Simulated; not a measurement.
**From PBE to G0W0: AlAs (F-43m)**

Aim: the quasiparticle gap of AlAs (F-43m), starting from PBE.

Method: PBE, then G0W0 on it, plane waves, PAW.

**What was measured.**

- Gap 3.018 eV: lowest direct gap at Gamma; earlier measurement quoted from literature, technique not stated; 300 K; bulk crystal (pure AlAs, literature value used as model input) (quoted in “Simultaneous Measurement of Mid-Infrared Refractive Indices in Thin-Film Heterostructures: Methodology and Results for GaAs/AlGaAs”, 2023, arxiv:2301.08293).

This is a report of a sequence of runs, with most program output left out.

### 1. Starting point

The structure is cubic, space group F-43m (No. 216). Conventional cell: a = 5.661 Å, b = 5.661 Å, c = 5.661 Å, α = 90.00°, β = 90.00°, γ = 90.00°. Nearest to Al lie 4 As at 2.45 Å. Nearest to As lie 4 Al at 2.45 Å. Farther neighbours are not listed.

The cell and positions come from the Crystallography Open Database and are kept as given unless a step says otherwise.

### 2. Bands along the symmetry lines

The cheap functional maps the bands first; the places of the edges decide which points the dearer methods must see.

This step: DFT, PBE, plane waves, PAW; PAW set soft_1.

Contents of input.yaml:

```yaml
crystal:
  lattice:
    - [0.0, 2.8304, 2.8304]
    - [2.8304, 0.0, 2.8304]
    - [2.8304, 2.8304, 0.0]
  atoms:
    - { symbol: Al, position: [0.0, 0.0, 0.0] }
    - { symbol: As, position: [0.25, 0.25, 0.25] }
kpoints:
  mp_grid: { grid: [8, 8, 8] }
  band_path:
    path:
      - [[0.0, 0.0, 0.0], [-0.5, -0.5, 0.0], [-0.375, -0.375, 0.25]]
      - [[-0.375, 0.0, 0.375], [0.0, 0.0, 0.0], [0.0, 0.0, 0.5], [-0.5, -0.25, 0.25], [-0.5, -0.5, 0.0]]
    npoints: 10
hamiltonian:
  xc: pbe
  pseudopotentials: { kind: paw, paw: { folder: soft_1 } }
scf:
  occupations: { method: fermi_dirac, width: 0.02 }
  n_extra_bands: 4
output:
  eigenvalues: true
  write_density: true
  write_potential: true
  elf: true
  volumetric_format: npy
```

Command:

```
> dft run input.yaml --threads 3 --pin off --max-ram 92160MiB --backend cuda --events-out ev --progress --plain --runs-dir out --devices 1 --max-vram 13GiB
```

Elapsed: 9.4 s, on 1 × NVIDIA H100 80GB HBM3 (shared by 6 runs) with 3 threads of AMD EPYC 7R13 (Zen 3), shared host; peak memory 0.9 GiB; 3.7 s of CPU time.

This step gave:

- filled bands: 9
- gap: 1.445 eV
- valence top at: Γ
- conduction bottom at: X
- least direct gap: 2.056 eV

The gap is indirect, with the least direct gap 0.61 eV higher.

The electronic bands at the labelled points (eV, zero at the top of the highest nominally filled band):

| point | band 6 | band 7 | band 8 | band 9 | band 10 | band 11 | band 12 | band 13 |
| --- | --- | --- | --- | --- | --- | --- | --- | --- |
| Γ | -11.86 | 0.00 | 0.00 | 0.00 | 2.06 | 4.30 | 4.30 | 4.30 |
| halfway | -11.09 | -3.21 | -1.34 | -1.34 | 2.60 | 3.78 | 6.85 | 6.85 |
| X | -9.90 | -5.42 | -2.17 | -2.17 | 1.45 | 2.30 | 10.33 | 10.33 |
| halfway | -9.89 | -5.34 | -2.71 | -2.07 | 1.80 | 3.03 | 9.53 | 9.59 |
| U | -9.93 | -5.16 | -3.40 | -1.79 | 2.25 | 4.98 | 8.18 | 8.33 |
| jump to K | -9.93 | -5.16 | -3.40 | -1.79 | 2.25 | 4.98 | 8.18 | 8.33 |
| halfway | -11.02 | -3.68 | -1.99 | -0.46 | 3.72 | 4.97 | 5.19 | 5.93 |
| Γ | -11.86 | 0.00 | 0.00 | 0.00 | 2.06 | 4.30 | 4.30 | 4.30 |
| halfway | -11.29 | -3.38 | -0.48 | -0.48 | 2.63 | 4.92 | 4.92 | 6.46 |
| L | -10.45 | -5.56 | -0.82 | -0.82 | 2.15 | 4.69 | 4.69 | 7.76 |
| halfway | -10.19 | -5.25 | -2.68 | -1.53 | 3.68 | 4.26 | 6.69 | 7.65 |
| W | -9.87 | -5.08 | -3.17 | -2.81 | 4.33 | 5.65 | 5.72 | 6.07 |
| halfway | -9.88 | -5.27 | -2.68 | -2.53 | 2.50 | 3.41 | 8.13 | 8.86 |
| X | -9.90 | -5.42 | -2.17 | -2.17 | 1.45 | 2.30 | 10.33 | 10.33 |

ELF in the ac plane of a cell with a along [110], b along [-110] and c along [001] of the cube at fractional y = 0.000, with atoms of Al and As within 0.2 Å of it. It is the smooth field of the valence electrons, not physical close to the nuclei.

Ten even steps from '0' (0.01) to '9' (0.90), each cell a mean:
```
1389877896113898778961
2799767899427997678994
4898523799648985237996
3687301577436873015774
1366423565213664235652
0146666653001466666530
0025677631000256776310
0002455310000024553100
0000121000000001210000
0000000000000000000000
1100000001111000000011
3310000012333100000123
3321000123333210001233
0123212231001232122310
3046655652130466556521
```
Columns run along a (8.0 Å), rows up along c (5.7 Å), edges of the conventional cell, whose origin can differ from the input's. Atoms in or near the plane, at fractional coordinates: Al at (0.50, 0.00), Al at (0.00, 0.00), As at (0.75, 0.75), As at (0.25, 0.75).

Valence density in the ac plane of a cell with a along [110], b along [-110] and c along [001] of the cube at fractional y = 0.000, with atoms of Al and As within 0.2 Å of it. It is the smooth field of the valence electrons, not physical close to the nuclei.

Ten steps, logarithmic in the rise over the least value, from '_' (0 e/Å³) to '@' (36 e/Å³), each cell a mean:
```
____..............________..............____
__......::--::::....____......::--::::....__
__....::++##**--....____....::++##**--....__
____..::##@@%%==....______..::##@@%%==....__
____..::++##**--..________..::++##**--..____
______..::--::..____________..::--::..______
________......________________......________
____________________________________________
____________________________________________
____________________________________________
____________________________________________
____________________________________________
____________________________________________
____________________________________________
____________________________________________
```
Columns run along a (8.0 Å), rows up along c (5.7 Å), edges of the conventional cell, whose origin can differ from the input's. Atoms in or near the plane, at fractional coordinates: Al at (0.50, 0.00), Al at (0.00, 0.00), As at (0.75, 0.75), As at (0.25, 0.75).

### 3. One-shot GW

Now the one-shot GW correction: screening in the RPA, then the self-energy of the levels asked for. This step takes PAW set soft_1 files.

This step: G0W0 on PBE, plane waves, PAW; PAW set soft_1.

input.yaml, the sections that differ from step 2:

```yaml
kpoints:
  mp_grid: { grid: [6, 6, 6] }
scf:
  occupations: { method: fixed }
gw:
  n_empty_bands: 291
  ecut_chi: 200.0
  qp_bands: [v2, c2]
  qp_kpoints: band_edges
  screening: { model: contour_deformation }
# crystal, hamiltonian: as in step 2
# output: removed
```

Wall time 33 s (1 × NVIDIA H100 80GB HBM3 (shared by 6 runs) with 3 threads); peak memory 1.4 GiB.

This step gave:

```
bands summed                                 : 300
RPA ε∞ on this mesh (eigenvalues)            : 10.13, 10.13, 10.13
plane waves in the screening matrix          : 283
q-points in the mesh                         : 216
G0W0 gap on the mesh                         : 2.162 eV
k of the valence top                         : 0, 0, 0
k of the conduction bottom                   : 0, -0.5, -0.5
starting gap on the mesh                     : 1.442 eV
Z at the valence top                         : 0.7698
Z at the conduction bottom                   : 0.7895
least direct G0W0 gap on the computed points : 3.040 eV
```

The gap on the mesh goes from 1.44 eV to 2.16 eV, a correction of +0.72 eV. Between the two edge states, bare exchange in place of the xc potential would open the gap by 5.43 eV, and correlation takes back 4.71 eV.

Limits: finite bands, cutoff and mesh; no spin-orbit coupling. v1 is the top filled band, c1 the lowest empty one. Levels before and after the correction, in eV, zero at the valence-band top of each column:

|  | conduction bottom | valence top |
| --- | --- | --- |
| Kohn-Sham | 1.44 | 0.00 |
| G0W0 | 2.16 | 0.00 |

|  | level | occupation | energy (eV) |
| --- | --- | --- | --- |
| Kohn-Sham | Γ v2-v1 | 2 | 0.000 |
| Kohn-Sham | Γ c1 | 0 | 2.055 |
| Kohn-Sham | Γ c2 | 0 | 4.300 |
| Kohn-Sham | (0 -0.5 -0.5) v2-v1 | 2 | -2.166 |
| Kohn-Sham | (0 -0.5 -0.5) c1 | 0 | 1.442 |
| Kohn-Sham | (0 -0.5 -0.5) c2 | 0 | 2.302 |
| G0W0 | Γ v2-v1 | 2 | 0.000 |
| G0W0 | Γ c1 | 0 | 3.040 |
| G0W0 | Γ c2 | 0 | 5.228 |
| G0W0 | (0 -0.5 -0.5) v2-v1 | 2 | -2.224 |
| G0W0 | (0 -0.5 -0.5) c1 | 0 | 2.162 |
| G0W0 | (0 -0.5 -0.5) c2 | 0 | 3.116 |

Mean over the mesh in bins of 0.25 1/Å. Table of static inverse dielectric function, diagonal by length of q+G:

| length of q+G (Å⁻¹) | static inverse dielectric function, diagonal |
| --- | --- |
| 0.34 | 0.159 |
| 0.58 | 0.211 |
| 0.79 | 0.270 |
| 1.03 | 0.347 |
| 1.27 | 0.417 |
| 1.50 | 0.488 |
| 1.76 | 0.560 |
| 2.00 | 0.627 |
| 2.26 | 0.688 |
| 2.50 | 0.737 |
| 2.74 | 0.776 |
| 2.99 | 0.813 |
| 3.25 | 0.847 |
| 3.50 | 0.875 |
| 3.74 | 0.900 |
| 4.00 | 0.921 |
| 4.25 | 0.937 |
| 4.50 | 0.949 |
| 4.75 | 0.959 |
| 5.00 | 0.966 |
| 5.26 | 0.972 |
| 5.51 | 0.977 |
| 5.76 | 0.981 |
| 6.00 | 0.984 |
| 6.26 | 0.987 |
| 6.50 | 0.989 |
| 6.75 | 0.991 |
| 7.01 | 0.993 |
| 7.18 | 0.994 |

How the two edges are built up, in eV (the quasiparticle level is the starting level plus Σx plus Σc less Vxc):

| run | edge | start | Σx | Σc | Vxc | Z | QP |
| --- | --- | --- | --- | --- | --- | --- | --- |
| G0W0 | valence top | 6.12 | -15.76 | 1.05 | -13.94 | 0.77 | 5.35 |
| G0W0 | conduction bottom | 7.56 | -5.52 | -3.66 | -9.13 | 0.79 | 7.51 |

### 4. Spin-orbit coupling

The many-body steps leave out spin-orbit coupling, so its effect is taken from a two-component run, with twice the bands.

This step: DFT, PBE with spin-orbit coupling, plane waves, PAW; PAW set soft_1.

Contents of input.yaml:

```yaml
crystal:
  lattice:
    - [0.0, 2.8304, 2.8304]
    - [2.8304, 0.0, 2.8304]
    - [2.8304, 2.8304, 0.0]
  atoms:
    - { symbol: Al, position: [0.0, 0.0, 0.0] }
    - { symbol: As, position: [0.25, 0.25, 0.25] }
kpoints:
  mp_grid: { grid: [8, 8, 8] }
  band_path:
    path:
      - [0.0, 0.0, 0.0]
      - [-0.5, -0.5, 0.0]
      - [-0.375, -0.375, 0.25]
      - [-0.375, 0.0, 0.375]
      - [0.0, 0.0, 0.5]
      - [-0.5, -0.25, 0.25]
    npoints: 1
hamiltonian:
  xc: pbe
  pseudopotentials: { kind: paw_fr, paw: { folder: soft_1 } }
scf:
  occupations: { method: fixed }
  n_extra_bands: 8
magnetization:
  noncollinear: true
  spin_orbit: true
output:
  eigenvalues: true
```

Wall time 8.2 s (1 × NVIDIA H100 80GB HBM3 (shared by 6 runs) with 3 threads); peak memory 0.96 GiB; 14 s of CPU time.

This step gave:

```
gap                  : 1.348 eV
valence top at       : Γ
conduction bottom at : X
least direct gap     : 1.960 eV
```

The gap stands −0.10 eV against PBE.

With spin-orbit coupling the PBE gap goes from 1.445 eV to 1.348 eV, a change of −0.098 eV, read at the same corners and edge points and on the mesh. Added to the G0W0 gap, 2.162 eV, it gives 2.064 eV.

### 5. Outcome

| Property | Result |
| --- | --- |
| PBE gap | 1.45 eV, indirect |
| G0W0 gap on the mesh | 2.16 eV, from k = Γ to k = (0.000, -0.500, -0.500) |
| with the spin-orbit change | 2.06 eV |
| GW settings | 6×6×6 mesh, 291 empty bands, screening to 200 eV, PAW set soft_1 files |
| known limits | not at the basis limit |

**Reading.** The correction moves the gap on the mesh from 1.44 eV to 2.16 eV (+0.72 eV): the valence edge shifts by −0.77 eV and the conduction edge by −0.05 eV on the run's own scale. Z is 0.77 and 0.79 at the edges, as usual for well-defined quasiparticles. The GW step took 33 s, about 3.6 times the 9.4 s of the PBE step. The run is at finite bands, cutoff and mesh; with a second rung (144 bands and 120 eV gave 2.08 eV, 300 bands and 200 eV 2.16 eV), a line in one over the bands estimates the limit at 2.24 eV on this mesh. Against experiment, by G0W0@PBE with the spin-orbit change: the direct gap of 2.94 eV lies −0.07 eV from the measured 3.018 eV (direct, 300 K, quoted 2023). An exciton line or allowed optical edge lies below the quasiparticle gap by the binding energy; a forbidden edge can push the onset above it. The step to the limit would move the fundamental gap by +0.08 eV. The calculation has static nuclei and no excitons; a measured gap holds zero-point and thermal motion, which mostly lowers it.

[Paths, hosts, dates, memory and timing lines, banners, echoed tables and standing remarks are left out of the program output.]

[Logs are printed without paths, hosts, clocks, repeated set-up lines and the standing remarks that a program may print on its own settings, such as how far it seeks lower states.]

[Runs of the session that timed out or met a known fault of the program may be left out.]

[Cells called generated may have been cut or substituted from an entry of the Crystallography Open Database or the Materials Project.]

[Hosts, paths, dates, database ids (printed as entryN), source tags and the programs' standing remarks are cut or masked in the printed files.]
